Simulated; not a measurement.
**Where Cl_O puts its levels in the gap of B2O3 (Cmc2_1)**

Charge states of Cl_O in B2O3 (Cmc2_1), set against the band edges. Model: a cell of 80 host atoms with 1 O taken out and 1 Cl put in.

Calculated with an electronic-structure code; place-levels on PBEsol runs: charge-transition levels and formation energies with image-charge correction and potential alignment at the atomic sites.

## Step 1: Set-up

The cell holds 80 atoms: 32 B, 47 O and 1 Cl. Its edges and angles: a = 9.090 Å, b = 9.090 Å, c = 8.269 Å, α = 90.0°, β = 90.0°, γ = 61.2°. It derives from B2O3 (space group Cmc2_1). Nearest the centre at fractional (0.622, 0.378, 0.500): Cl56 at 0.00 Å, B12 at 1.38 Å, B73 at 1.38 Å, O49 at 2.37 Å, O48 at 2.37 Å, O9 at 2.41 Å, O68 at 2.41 Å, O17 at 2.44 Å.

Coordinates:

```xyz
80
Lattice="7.8261 -4.6243 0.0000 7.8261 4.6243 0.0000 0.0000 0.0000 8.2688" Properties=species:S:1:pos:R:3 pbc="T T T"
B     1.2924    0.7344    2.3471
B     6.5338   -0.7344    0.2799
B     1.2924   -0.7344    0.2799
B     6.5338    0.7344    2.3471
O     3.9131   -1.1800    2.0672
O     3.9131    1.1800    0.0000
O     6.1873   -0.6025    1.7307
O     1.6388    0.6025    3.7979
O     6.1873    0.6025    3.7979
O     1.6388   -0.6025    1.7307
B     1.2924    0.7344    6.4815
B     6.5338   -0.7344    4.4143
B     1.2924   -0.7344    4.4143
B     6.5338    0.7344    6.4815
O     3.9131   -1.1800    6.2017
O     3.9131    1.1800    4.1345
O     6.1873   -0.6025    5.8651
O     1.6388    0.6025    7.9323
O     6.1873    0.6025    7.9323
O     1.6388   -0.6025    5.8651
B     5.2055    3.0465    2.3471
B    10.4468    1.5777    0.2799
B     5.2055    1.5777    0.2799
B    10.4468    3.0465    2.3471
O     7.8261    1.1321    2.0672
O     7.8261    3.4922    0.0000
O    10.1004    1.7096    1.7307
O     5.5519    2.9146    3.7979
O    10.1004    2.9146    3.7979
O     5.5519    1.7096    1.7307
B     5.2055    3.0465    6.4815
B    10.4468    1.5777    4.4143
B     5.2055    1.5777    4.4143
B    10.4468    3.0465    6.4815
O     7.8261    1.1321    6.2017
O     7.8261    3.4922    4.1345
O    10.1004    1.7096    5.8651
O     5.5519    2.9146    7.9323
O    10.1004    2.9146    7.9323
O     5.5519    1.7096    5.8651
B     5.2055   -1.5777    2.3471
B    10.4468   -3.0465    0.2799
B     5.2055   -3.0465    0.2799
B    10.4468   -1.5777    2.3471
O     7.8261   -3.4922    2.0672
O     7.8261   -1.1321    0.0000
O    10.1004   -2.9146    1.7307
O     5.5519   -1.7096    3.7979
O    10.1004   -1.7096    3.7979
O     5.5519   -2.9146    1.7307
B     5.2055   -1.5777    6.4815
B    10.4468   -3.0465    4.4143
B     5.2055   -3.0465    4.4143
B    10.4468   -1.5777    6.4815
O     7.8261   -3.4922    6.2017
Cl    7.8261   -1.1321    4.1345
O    10.1004   -2.9146    5.8651
O     5.5519   -1.7096    7.9323
O    10.1004   -1.7096    7.9323
O     5.5519   -2.9146    5.8651
B     9.1185    0.7344    2.3471
B    14.3599   -0.7344    0.2799
B     9.1185   -0.7344    0.2799
B    14.3599    0.7344    2.3471
O    11.7392   -1.1800    2.0672
O    11.7392    1.1800    0.0000
O    14.0134   -0.6025    1.7307
O     9.4650    0.6025    3.7979
O    14.0134    0.6025    3.7979
O     9.4650   -0.6025    1.7307
B     9.1185    0.7344    6.4815
B    14.3599   -0.7344    4.4143
B     9.1185   -0.7344    4.4143
B    14.3599    0.7344    6.4815
O    11.7392   -1.1800    6.2017
O    11.7392    1.1800    4.1345
O    14.0134   -0.6025    5.8651
O     9.4650    0.6025    7.9323
O    14.0134    0.6025    7.9323
O     9.4650   -0.6025    5.8651
```

The host's dielectric constants go in as inputs: (3.12, 2.97, 3.02) for the electrons alone, (6.32, 6.24, 6.26) with the ions, computed on the host (DFPT, PBEsol).

The cell's shortest repeat is 8.3 Å.

## Step 2: The runs of each charge state

A transition level is the Fermi level at which two charge states cost the same, so each charge needs its own total energy, at its own relaxed structure.

Random displacements of about 0.05 Å break the site symmetry at the start, so that the relaxation can reach a distorted minimum if there is one. Forces are taken at one point at (¼, ¼, ¼). The cell holds 1 electron fewer than the neutral one, with a uniform background that keeps it neutral on the whole.

One state's input; the others differ in charge, spin, start and seed, and in occupations where the table says so.

qp1.relax/input.yaml reads:

```yaml
crystal:
  lattice:
    - [3.91306826, -2.31212515, 0.0]
    - [3.91306826, 2.31212515, 0.0]
    - [0.0, 0.0, 4.13440522]
  atoms:
    - { symbol: B, position: [0.0063255, 0.32394845, 0.567691] }
    - { symbol: B, position: [0.9936745, 0.67605155, 0.067691] }
    - { symbol: B, position: [0.32394845, 0.0063255, 0.067691] }
    - { symbol: B, position: [0.67605155, 0.9936745, 0.567691] }
    - { symbol: O, position: [0.75518604, 0.24481396, 0.50001086] }
    - { symbol: O, position: [0.24481396, 0.75518604, 1.086e-05] }
    - { symbol: O, position: [0.92088681, 0.66030242, 0.41860456] }
    - { symbol: O, position: [0.07911319, 0.33969758, 0.91860456] }
    - { symbol: O, position: [0.66030242, 0.92088681, 0.91860456] }
    - { symbol: O, position: [0.33969758, 0.07911319, 0.41860456] }
  supercell: [2, 2, 2]
  defects: [{ substitution: { at: 55, symbol: Cl } }]
total_charge: 1
basis:
  ecutwfc: 420
  xc_grid: 2
hamiltonian:
  xc: pbesol
kpoints:
  mp_grid: { grid: [1, 1, 1], shift: [0.25, 0.25, 0.25] }
scf:
  occupations: { method: fixed }
  max_iter: 60
output:
  forces: true
  charged_corrections: { epsilon: [3.12, 2.97, 3.02], static_epsilon: [6.32, 6.24, 6.26] }
relax:
  f_tol: 0.02
  max_steps: 80
  random_displacement: { amplitude: 0.05, seed: 6589 }
checkpoint:
  write: "../qp1.relax.run"
  compress: false
  write_wavefunctions: true
  write_every: 100000
```

Run with:

```
$ dft run input.yaml --threads 2 --pin off --max-ram 3768MiB --backend cpu --events-out ev --progress --plain --runs-dir out
```

The run of this state that the levels use, under PBEsol:

qp1.point/input.yaml reads:

```yaml
crystal:
  checkpoint: "../qp1.relax.run"
  host: checkpoint
total_charge: 1
basis:
  ecutwfc: 420
  xc_grid: 2
hamiltonian:
  xc: pbesol
kpoints:
  mp_grid: { grid: [1, 1, 1], shift: [0.25, 0.25, 0.25] }
scf:
  occupations: { method: fixed }
  max_iter: 60
output:
  forces: true
  eigenvalues: true
  charged_corrections:
    epsilon: [3.12, 2.97, 3.02]
    static_epsilon: [6.32, 6.24, 6.26]
    defect_position: [0.622559, 0.377441, 0.500093]
  eigenstates: { localisation: true }
  populations: true
  band_densities: [{ bands: [v1, v1] }, { bands: [c1, c1] }]
  write_density: true
  write_potential: true
  volumetric_format: npy
checkpoint:
  read: "../qp1.relax.run"
  write: "../qp1.point.run"
  compress: false
  write_wavefunctions: false
  write_every: 100000
```

Relaxations under PBEsol at one point at (¼, ¼, ¼); times on 2 threads of Arm Neoverse N1, shared host:

```
charge  moment (μB)  occupations    outcome  steps  largest displacement against the far atoms (Å)     time
     0            1        fixed  converged     15                                            0.74   11 min
    +1            0        fixed  converged      7                                            0.44  2.6 min
```

Single points under PBEsol at one point at (¼, ¼, ¼); times on 2 threads of Arm Neoverse N1, shared host:

```
charge  moment (μB)  occupations    outcome  time
     0            1        fixed  converged  73 s
    +1            0        fixed  converged  28 s
```

Distances (Å) from Cl56 to the nearest atoms after relaxation with PBEsol:

```
charge  moment (μB)      1.      2.      3.      4.      5.      6.
     0            1  B 1.80  B 2.16  O 2.44  O 2.55  O 2.60  O 2.75
    +1            0  B 1.87  B 1.87  O 2.49  O 2.49  O 2.71  O 2.71
```

## Step 3: Levels against the band edges, PBEsol

A charged cell interacts with its images and the background, and its potential has another zero than the host's. place-levels removes the first by a point-charge model, screened by the static dielectric constant since the ions have relaxed around the charge, and the second by comparing potentials at atoms far from the defect.

The host is a run of the defect-free crystal in the same cutoffs, grids and k-points, so that basis and sampling errors cancel in part in the differences. The host is run in a cell of 10 atoms on a matching mesh. Its band edges are searched through the zone by a band path, so the gap is smaller than, or equal to, that on the mesh. Chemical potentials are energies per atom of O (O2 molecule) and Cl (Cl2 molecule), run with the same functional and cutoff.

levels.point.yaml reads:

```yaml
host:
  run: host.point.run
states: [q0_M1.point.run, qp1.point.run]
geometry_from:
  q0_M1.point.run: q0_M1.relax.run
  qp1.point.run: qp1.relax.run
  host.point.run: host.relax.run
chemical_potentials:
  O:
    energy: -558.282649
    dataset: "<sha256 of the dataset>"
  Cl:
    energy: -1060.711994
    dataset: "<sha256 of the dataset>"
```

Run with:

```
$ dft place-levels levels.point.yaml -- --threads 2 --pin off --max-ram 3768MiB
```

Numbers of over 12 decimals in the logs are rounded to 6 here.

Log:

```text
(+1/0) 6.550 eV above the valence edge, 1.863 eV under the conduction edge
formation energy of charge +1: +1.857 eV with the Fermi level at the valence edge
formation energy of charge 0: +8.407 eV with the Fermi level at the valence edge
  edges by pbesol, gap 8.413 eV; the host is sampled to repeats of 9.25 Å
  the defect's cells are sampled to repeats of 9.25 Å, like sampling
  charge +1: -32385.8518 eV with its correction of +0.552 eV, at epsilon [6.32, 6.24, 6.26], aligned at sites: +0.1624 eV, mean over 39 atomic sites at or beyond 4.13 Å from the host's site at [0.6224, 0.3776, 0.5000] by the defect at [0.6226, 0.3774, [...]
  charge 0: +0.000 eV for its dipole among its images, +0.000 omitted
  of states[1] (qp1.point.run): how wide its charge is, is not read beside other atoms or cores, and a band state would take no correction. [...]
  of states[0] (q0_M1.point.run): its displacements don't fall off away from the defect: farther atoms stand 0.028 Å off the host's places. [...]
```

It took 0.23 s on 2 threads of Arm Neoverse N1, shared host.

Levels between the charges placed, in eV above the valence top:

```
        gap (eV)  (+1/0)
PBEsol      8.41    6.55
```

Corrections by state:

```
charge  moment (μB)  image terms and alignment (eV)  band filling (eV)                               ε used  over the lowest of its charge, as the program ranks them, band filling apart (eV)
    +1          0.0                           0.552                  -  principal values (6.24, 6.26, 6.32)                                                                              0.000
     0          1.0                           0.000                  -                                    -                                                                              0.000
```

From the program's caveats on the states, each cut to its opening words:

- charge +1: how wide its charge is, is not read beside other atoms or cores, and a band state would take no correction
- charge 0 (1 μB): its displacements don't fall off away from the defect: farther atoms stand 0.028 Å off the host's places

The host's formation energy from the elements is -2.457 eV per atom; it sets how far the chemical potentials can move.

Limit set by the element alone; other compounds of these elements are not counted. Chemical potentials from the elements' reference states: B 0.00 eV, O -4.10 eV, Cl 0.00 eV. Formation energies (B-rich), with the Fermi level at the valence top and at the conduction bottom (gap 8.41 eV):

```
charge  at valence top (eV)  at conduction bottom (eV)  correction included (eV)
    +1                -2.24                       6.17                      0.55
     0                 4.31                       4.31                      0.00
```

Fermi level (eV), lowest formation energy (eV) and a bar from the least value:
```
     0.00      -2.24 
     0.76      -1.47 ####
     1.53      -0.71 #######
     2.29       0.05 ###########
     3.06       0.82 ##############
     3.82       1.58 ##################
     4.59       2.35 #####################
     5.36       3.12 #########################
     6.12       3.88 ############################
     6.88       4.31 ##############################
     7.65       4.31 ##############################
     8.41       4.31 ##############################
```

Limit set by the element alone; other compounds of these elements are not counted. Chemical potentials from the elements' reference states: O 0.00 eV, B -6.14 eV, Cl 0.00 eV. Formation energies (O-rich), with the Fermi level at the valence top and at the conduction bottom (gap 8.41 eV):

```
charge  at valence top (eV)  at conduction bottom (eV)  correction included (eV)
    +1                 1.86                      10.27                      0.55
     0                 8.41                       8.41                      0.00
```

```json
{"Fermi level (eV)": "0.00", "lowest formation energy (eV)": "1.86"}
{"Fermi level (eV)": "0.76", "lowest formation energy (eV)": "2.62"}
{"Fermi level (eV)": "1.53", "lowest formation energy (eV)": "3.39"}
{"Fermi level (eV)": "2.29", "lowest formation energy (eV)": "4.15"}
{"Fermi level (eV)": "3.06", "lowest formation energy (eV)": "4.91"}
{"Fermi level (eV)": "3.82", "lowest formation energy (eV)": "5.68"}
{"Fermi level (eV)": "4.59", "lowest formation energy (eV)": "6.45"}
{"Fermi level (eV)": "5.36", "lowest formation energy (eV)": "7.21"}
{"Fermi level (eV)": "6.12", "lowest formation energy (eV)": "7.98"}
{"Fermi level (eV)": "6.88", "lowest formation energy (eV)": "8.41"}
{"Fermi level (eV)": "7.65", "lowest formation energy (eV)": "8.41"}
{"Fermi level (eV)": "8.41", "lowest formation energy (eV)": "8.41"}
```

## Step 4: What a wrong or other choice does

A choice is tested by changing it alone.

levels.try1.yaml is levels.point.yaml with these lines changed:

```diff
+epsilon: 500.0
+static_epsilon: 500.0
```

Run with:

```
$ dft place-levels levels.try1.yaml -- --threads 2 --pin off --max-ram 3768MiB
```

Log:

```text
(+1/0) 6.805 eV above the valence edge, 1.608 eV under the conduction edge
formation energy of charge +1: +1.602 eV with the Fermi level at the valence edge
formation energy of charge 0: +8.407 eV with the Fermi level at the valence edge
  edges by pbesol, gap 8.413 eV; the host is sampled to repeats of 9.25 Å
[... the lines on each state left out ...]
```

It took 0.21 s on 2 threads of Arm Neoverse N1, shared host.

The change: a very large dielectric constant, which removes the point-charge term and changes the alignment.

Levels in eV above the valence top; the changed ones are not the defect's:

```
           gap (eV)  (+1/0)
  changed      8.41    6.80
as set up      8.41    6.55
```

The largest shift is 0.25 eV.

## Step 5: Results

| Property | Result |
| --- | --- |
| gap of the host | 8.41 eV (PBEsol) |
| level (plus 1/0) | 6.55 eV above the valence top |
| lowest of the charges placed, just above the valence top (0.02 eV) | +1 |
| lowest of the charges placed, just below the conduction bottom (0.02 eV) | 0 |
| lowest formation energy at mid-gap of the charges run, B-rich | 1.97 eV |
| lowest formation energy at mid-gap of the charges run, O-rich | 6.06 eV |

Of the charges placed (0 and +1), the lowest changes at 6.55 eV (+1/0) above the valence top, in a gap of 8.41 eV. Charges above +1 and below 0 were not placed, so these runs say nothing of levels that involve them. States placed: +1 at 0 μB; 0 at 1 μB. Other spin states or structures, where not listed, weren't placed. Cl is taken at its element; compounds, which aren't counted here, bound the chemical potentials and would shift these formation energies. Keep in mind: one k-point off the zone centre stands for the whole zone; the images are only 8.3 Å apart; PBEsol makes the gap too small and tends to spread out bound carriers; where a gas molecule sets a chemical potential or the host's formation energy, its binding is uncorrected.

[Logs are printed without paths, hosts, clocks, repeated set-up lines and the standing remarks that a program may print on its own settings, such as how far it seeks lower states.]

[Hosts, paths, dates, database ids (printed as entryN), source tags and the programs' standing remarks are cut or masked in the printed files.]

[Where a table of states has a column of steps, it counts the stored structures, which are thinned; the runs took as many ionic steps or more.]

[A defect's name tells the site on which it was built; relaxed atoms can leave that site.]

[For some hosts the program warned that the k-mesh of the response run may be too coarse for force constants and the static dielectric constant; such warnings are not shown here.]
